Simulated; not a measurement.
# SrO (Fm-3m): heat capacity C_V against temperature, fitted and tested on a withheld row

The database entry behind the starting cell differs from later determinations by our own check (about 0.5 % short), so it need not match the best structure at ambient conditions.

System: SrO (Fm-3m), 1 Sr and 1 O in the cell. Cell as run: a = 3.581, b = 3.581, c = 3.581 Å, angles 60.0, 60.0, 60.0°, 2 atoms. From the study “SrO (Fm-3m): phonons and vibrational spectra”.

Method: DFT LDA, scalar-relativistic, plane waves, PAW. Settings shared by all rows: cutoff 420 eV, 8×8×8 k-mesh, 4×4×4 q-mesh, fixed occupations. Without the field, the optical modes at Γ form one degenerate level at 216 cm⁻¹. With the macroscopic field of the longitudinal modes the top of the zone-centre spectrum lies at 472 cm⁻¹, against 216 cm⁻¹ without it. These are harmonic frequencies at zero temperature: anharmonic shifts, linewidths and thermal expansion are left out.

Harmonic thermodynamic functions per atom, from the density of states. Interpolated from a 4×4×4 q mesh.

The table, with one value held back:

| temperature (K) | heat capacity C_V (J/mol-atom/K) |
| --- | --- |
| 0 | 0.00 |
| 50 | 4.28 |
| 100 | 12.06 |
| 200 | 19.74 |
| 300 | 22.33 |
| 400 | ? |
| 500 | 23.93 |
| 600 | 24.23 |
| 700 | 24.42 |
| 800 | 24.54 |
| 900 | 24.62 |
| 1000 | 24.68 |

Q: Choose a law, fit it, and give the withheld heat capacity C_V (temperature = 400 K).

**Law.** At high temperature the harmonic heat capacity approaches 3R as C_V = 3R (1 − Θ²/20T² + b/T⁴), a parabola in 1/T², with Θ the second-moment Debye temperature. Only rows above 0.85 × 3R are used. In symbols, C_V = c0 + c1 w + c2 w², w = 10⁴/T², with heat capacity C_V in J/mol-atom/K.

**Fit.** Least squares on 7 rows gives c0 = 24.9422, c1 = -26.2772 and c2 = 24.8973.

| temperature (K) | w | computed | fit | computed − fit |
| --- | --- | --- | --- | --- |
| 300 | 0.11111 | 22.33 | 22.330 | 0.000 |
| 500 | 0.04 | 23.93 | 23.931 | -0.001 |
| 600 | 0.027778 | 24.23 | 24.231 | -0.001 |
| 700 | 0.020408 | 24.42 | 24.416 | 0.004 |
| 800 | 0.015625 | 24.54 | 24.538 | 0.002 |
| 900 | 0.012346 | 24.62 | 24.622 | -0.002 |
| 1000 | 0.01 | 24.68 | 24.682 | -0.002 |

The intercept, 24.94, stands against 3R = 24.94 J/(mol K). From the linear term, Θ = √(−20 × 10⁴ c1 / c0) = 459 K.

**Prediction.** At temperature = 400 K, w = 0.0625, so the law predicts 23.397 J/mol-atom/K. The computed value is 23.40 J/mol-atom/K, within one unit of its last digit of the prediction. The row lies between fitted rows, so this is an interpolation. The miss is of the size of the rounding of the printed values.

The run (DFPT phonons, LDA, SrO, 2 atoms, k-mesh 8×8×8, cutoff 420 eV, q-mesh 4×4×4) took 60 s on 4 threads of Arm Neoverse N1, shared host.

[Hosts, paths, dates, database ids (printed as entryN), source tags and the programs' standing remarks are cut or masked in the printed files.]
